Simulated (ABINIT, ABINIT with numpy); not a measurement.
# AlN (scaled on purpose to 0.92 of the tabulated volume): electron–phonon self-energy of the band edges in ABINIT, part 2 of 2

Aim: the zero-point and thermal shift of the gap of AlN (scaled on purpose to 0.92 of the tabulated volume) in non-adiabatic Allen–Heine–Cardona theory.

ABINIT 10.8.3; DFT LDA, scalar-relativistic, plane waves, PseudoDojo norm-conserving pseudopotentials.

So far. Step 9 (The electron–phonon self-energy, k-mesh 24×24×24, fine …): On the mass shell the zero-point shift moves by +9 meV from the mesh before.

## Step 10: Self-energy on 24×24×24, no Fröhlich term, k-mesh 24×24×24, fine mesh 24×24×24

File eph_q24-nofrohl.abi:

```
# electron-phonon self-energy
optdriver 7
eph_task 4
getddb_filepath "merged_DDB"
getdvdb_filepath "merged_DVDB"
getwfk_filepath "nscf24_14o_WFK"
getpot_filepath "gso_POT"
ddb_ngqpt 4 4 4
eph_ngqpt_fine 24 24 24
eph_stern 1
eph_intmeth 1
zcut 0.01 eV
tmesh 0.0 100.0 9
gw_qprange 0
symsigma 1
eph_frohl_ntheta 0
nfreqsp 241
freqspmax 2.4 eV
prtphdos 0
mixprec 1
boxcutmin 1.1
tolwfr 1.0d-14

# basis, mesh and filling
ecut 42.0
ngkpt 24 24 24
nshiftk 1
shiftk 0.0 0.0 0.0
istwfk *1
occopt 1
nband 14
nstep 100
diemac 9.0
prtebands 0
prtgsr 0

# cell and atoms
acell 5.288161101 5.288161101 5.288161101
rprim 
    -0.7071067812 0.0 0.7071067812
    0.0 0.7071067812 0.7071067812
    -0.7071067812 0.7071067812 0.0
ntypat 2
znucl 13 7
natom 2
typat 1 2
xred 
    0.5 0.5 0.5
    0.0 0.0 0.0
pp_dirpath "./pseudo"
pseudos "Al.upf, N.upf"
```

Started as:

```console
$ OMP_NUM_THREADS=1 mpirun -n 4 abinit eph_q24-nofrohl.abi > eph_q24-nofrohl.log
```

The job ended after 66 s (4 MPI ranks of Arm Neoverse V2, shared host; peak memory 0.15 GiB).

Numbers from this step:

```yaml
zero_point_shift_linearised: -205 meV
zero_point_shift_on_the_mass_shell: -276 meV
valence_shift: 144 meV, on the mass shell, 0 K
conduction_shift: -132 meV, on the mass shell, 0 K
gap_shift_at_300_k: -303 meV
```

Bands 1 to 4 are filled; E_QP and Z are left blank where the level sits near a pole and the linearised equation fails. Self energy, by row:

| T (K) | k1 | k2 | k3 | band | E_KS (eV) | E_QP (eV) | E_QP - E_KS (eV) | Re Sigma(E_KS) (eV) | Im Sigma(E_KS) (eV) | Z | Fan-Migdal (eV) | Debye-Waller (eV) |
| --- | --- | --- | --- | --- | --- | --- | --- | --- | --- | --- | --- | --- |
| 0 | 0 | 0 | 0 | 2 | 10.3 | 10.4 | 0.096 | 0.144 | -0.005 | 0.669 | -2.487 | 2.631 |
| 0 | 0 | 0 | 0 | 3 | 10.3 | 10.4 | 0.096 | 0.144 | -0.005 | 0.669 | -2.487 | 2.631 |
| 0 | 0 | 0 | 0 | 4 | 10.3 | 10.4 | 0.096 | 0.144 | -0.005 | 0.669 | -2.487 | 2.631 |
| 0 | 0 | 0 | 0 | 5 | 17.03 | 16.83 | -0.204 | -0.29 | -0.017 | 0.705 | -0.61 | 0.321 |
| 300 | 0 | 0 | 0 | 2 | 10.3 | 10.4 | 0.103 | 0.154 | -0.009 | 0.665 | -3.136 | 3.291 |
| 300 | 0 | 0 | 0 | 3 | 10.3 | 10.4 | 0.103 | 0.154 | -0.009 | 0.665 | -3.136 | 3.291 |
| 300 | 0 | 0 | 0 | 4 | 10.3 | 10.4 | 0.103 | 0.154 | -0.009 | 0.665 | -3.136 | 3.291 |
| 300 | 0 | 0 | 0 | 5 | 17.03 | 16.72 | -0.312 | -0.329 | -0.025 | 0.948 | -0.74 | 0.41 |
| 600 | 0 | 0 | 0 | 2 | 10.3 | 10.48 | 0.184 | 0.19 | -0.031 | 0.967 | -4.833 | 5.023 |
| 600 | 0 | 0 | 0 | 3 | 10.3 | 10.48 | 0.184 | 0.19 | -0.031 | 0.967 | -4.833 | 5.023 |
| 600 | 0 | 0 | 0 | 4 | 10.3 | 10.48 | 0.184 | 0.19 | -0.031 | 0.967 | -4.833 | 5.023 |
| 600 | 0 | 0 | 0 | 5 | 17.03 | - | - | -0.48 | -0.082 | - | -1.116 | 0.637 |
| 0 | 0.5 | 0.5 | 0 | 3 | 7.324 | - | - | 0.087 | -0.153 | - | -1.692 | 1.779 |
| 0 | 0.5 | 0.5 | 0 | 4 | 7.324 | - | - | 0.087 | -0.153 | - | -1.692 | 1.779 |
| 0 | 0.5 | 0.5 | 0 | 5 | 15.41 | 15.3 | -0.109 | -0.132 | -0.002 | 0.824 | -0.25 | 0.118 |
| 300 | 0.5 | 0.5 | 0 | 3 | 7.324 | - | - | 0.084 | -0.172 | - | -2.145 | 2.228 |
| 300 | 0.5 | 0.5 | 0 | 4 | 7.324 | - | - | 0.084 | -0.172 | - | -2.145 | 2.228 |
| 300 | 0.5 | 0.5 | 0 | 5 | 15.41 | 15.29 | -0.124 | -0.149 | -0.003 | 0.837 | -0.322 | 0.173 |
| 600 | 0.5 | 0.5 | 0 | 3 | 7.324 | - | - | 0.085 | -0.234 | - | -3.319 | 3.404 |
| 600 | 0.5 | 0.5 | 0 | 4 | 7.324 | - | - | 0.085 | -0.234 | - | -3.319 | 3.404 |
| 600 | 0.5 | 0.5 | 0 | 5 | 15.41 | - | - | -0.201 | -0.014 | - | -0.495 | 0.293 |

Non-adiabatic Allen-Heine-Cardona theory, fixed cell. Table of shift of the fundamental gap, on the mass shell by temperature:

| temperature (K) | shift of the fundamental gap, on the mass shell (meV) |
| --- | --- |
| 0 | -276 |
| 100 | -278 |
| 200 | -286 |
| 300 | -303 |
| 400 | -327 |
| 500 | -357 |
| 600 | -391 |
| 700 | -427 |
| 800 | -465 |

This run: without the analytic Froehlich term at the zone centre.

The two runs compared:

| quantity | this run | reference run on the same mesh | difference |
| --- | --- | --- | --- |
| zero-point shift on the mass shell (meV) | -276 | -360 | 84 |
| valence shift (meV, on the mass shell, 0 K) | 144 | 186 | -42 |
| conduction shift (meV, on the mass shell, 0 K) | -132 | -174 | 42 |
| gap shift at 300 K (meV) | -303 | -386 | 83 |

One result that differs is the conduction shift, -132 meV, on the mass shell, 0 K against -174 meV, on the mass shell, 0 K.

## Step 11: Convergence with the mesh

This step: DFT LDA, scalar-relativistic, plane waves, PseudoDojo norm-conserving pseudopotentials (ABINIT with numpy post-processing).

Hardware: a CPU of Arm Neoverse V2, shared host.

Fundamental gap on each mesh; potentials interpolated from the coarse mesh. Series, by row:

| mesh of the sum | Kohn-Sham gap (eV) | zero-point shift, linearised quasiparticle equation (meV) | zero-point shift on the mass shell (meV) | the same without the Froehlich term at the zone centre (meV) | shift at 300 K on the mass shell (meV) | CPU time with the phonons (s) |
| --- | --- | --- | --- | --- | --- | --- |
| 4x4x4 | 5.112 | -591 | -622 | -121 | -639 | 1154 |
| 8x8x8 | 5.112 | -388 | -433 | -182 | -456 | 1172 |
| 16x16x16 | 5.112 | -295 | -369 | -244 | -397 | 1276 |
| 24x24x24 | 5.112 | -267 | -360 | -276 | -386 | 1512 |

## Step 12: Outcome

| Property | Result |
| --- | --- |
| Kohn–Sham gap | 5.11 eV |
| zero-point shift of the gap, 4×4×4 wavevectors | -622 meV on the mass shell, -591 meV linearised |
| zero-point shift of the gap, 8×8×8 wavevectors | -433 meV on the mass shell, -388 meV linearised |
| zero-point shift of the gap, 16×16×16 wavevectors | -369 meV on the mass shell, -295 meV linearised |
| zero-point shift of the gap, 24×24×24 wavevectors | -360 meV on the mass shell, -267 meV linearised |
| shift at 300 K, densest mesh | -386 meV |

Zero-point motion shifts the gap of AlN (scaled on purpose to 0.92 of the tabulated volume) by -360 meV on the densest mesh, 7 % of the Kohn–Sham gap, and heating to 300 K adds -26 meV. The cell is of space group Fm-3m, at a pressure of 10 GPa at this level. On the densest mesh the valence top moves by +186 meV and the conduction bottom by -174 meV at 0 K. The last refinement of the mesh changed the shift by +9 meV, which is small against the shift. A quasiparticle weight far from one shows that the linearised equation is unreliable here; the on-shell value is the steadier one. The Fröhlich pole makes the plain sum converge as a + b/N at large N. The last two meshes, N = 16 and 24, extrapolate to a = -340 meV, against -360 meV with the analytic term on the densest mesh; coarser meshes do not yet follow the law. Without the analytic Fröhlich term at the zone centre the densest mesh gives -276 meV against -360 meV with it. The difference is the size of the analytic term on this mesh. Thermal expansion and anharmonic terms are left out, and cutoffs and meshes are modest. On the mass shell means the self-energy taken at the Kohn–Sham level; linearised means that value times the weight Z.

[Launcher and loader lines and one remark on files are left out of these logs.]

[Logs are printed without paths, hosts, clocks, repeated set-up lines and the standing remarks that a program may print on its own settings, such as how far it seeks lower states.]

[Hosts, paths, dates, database ids (printed as entryN), source tags and the programs' standing remarks are cut or masked in the printed files.]
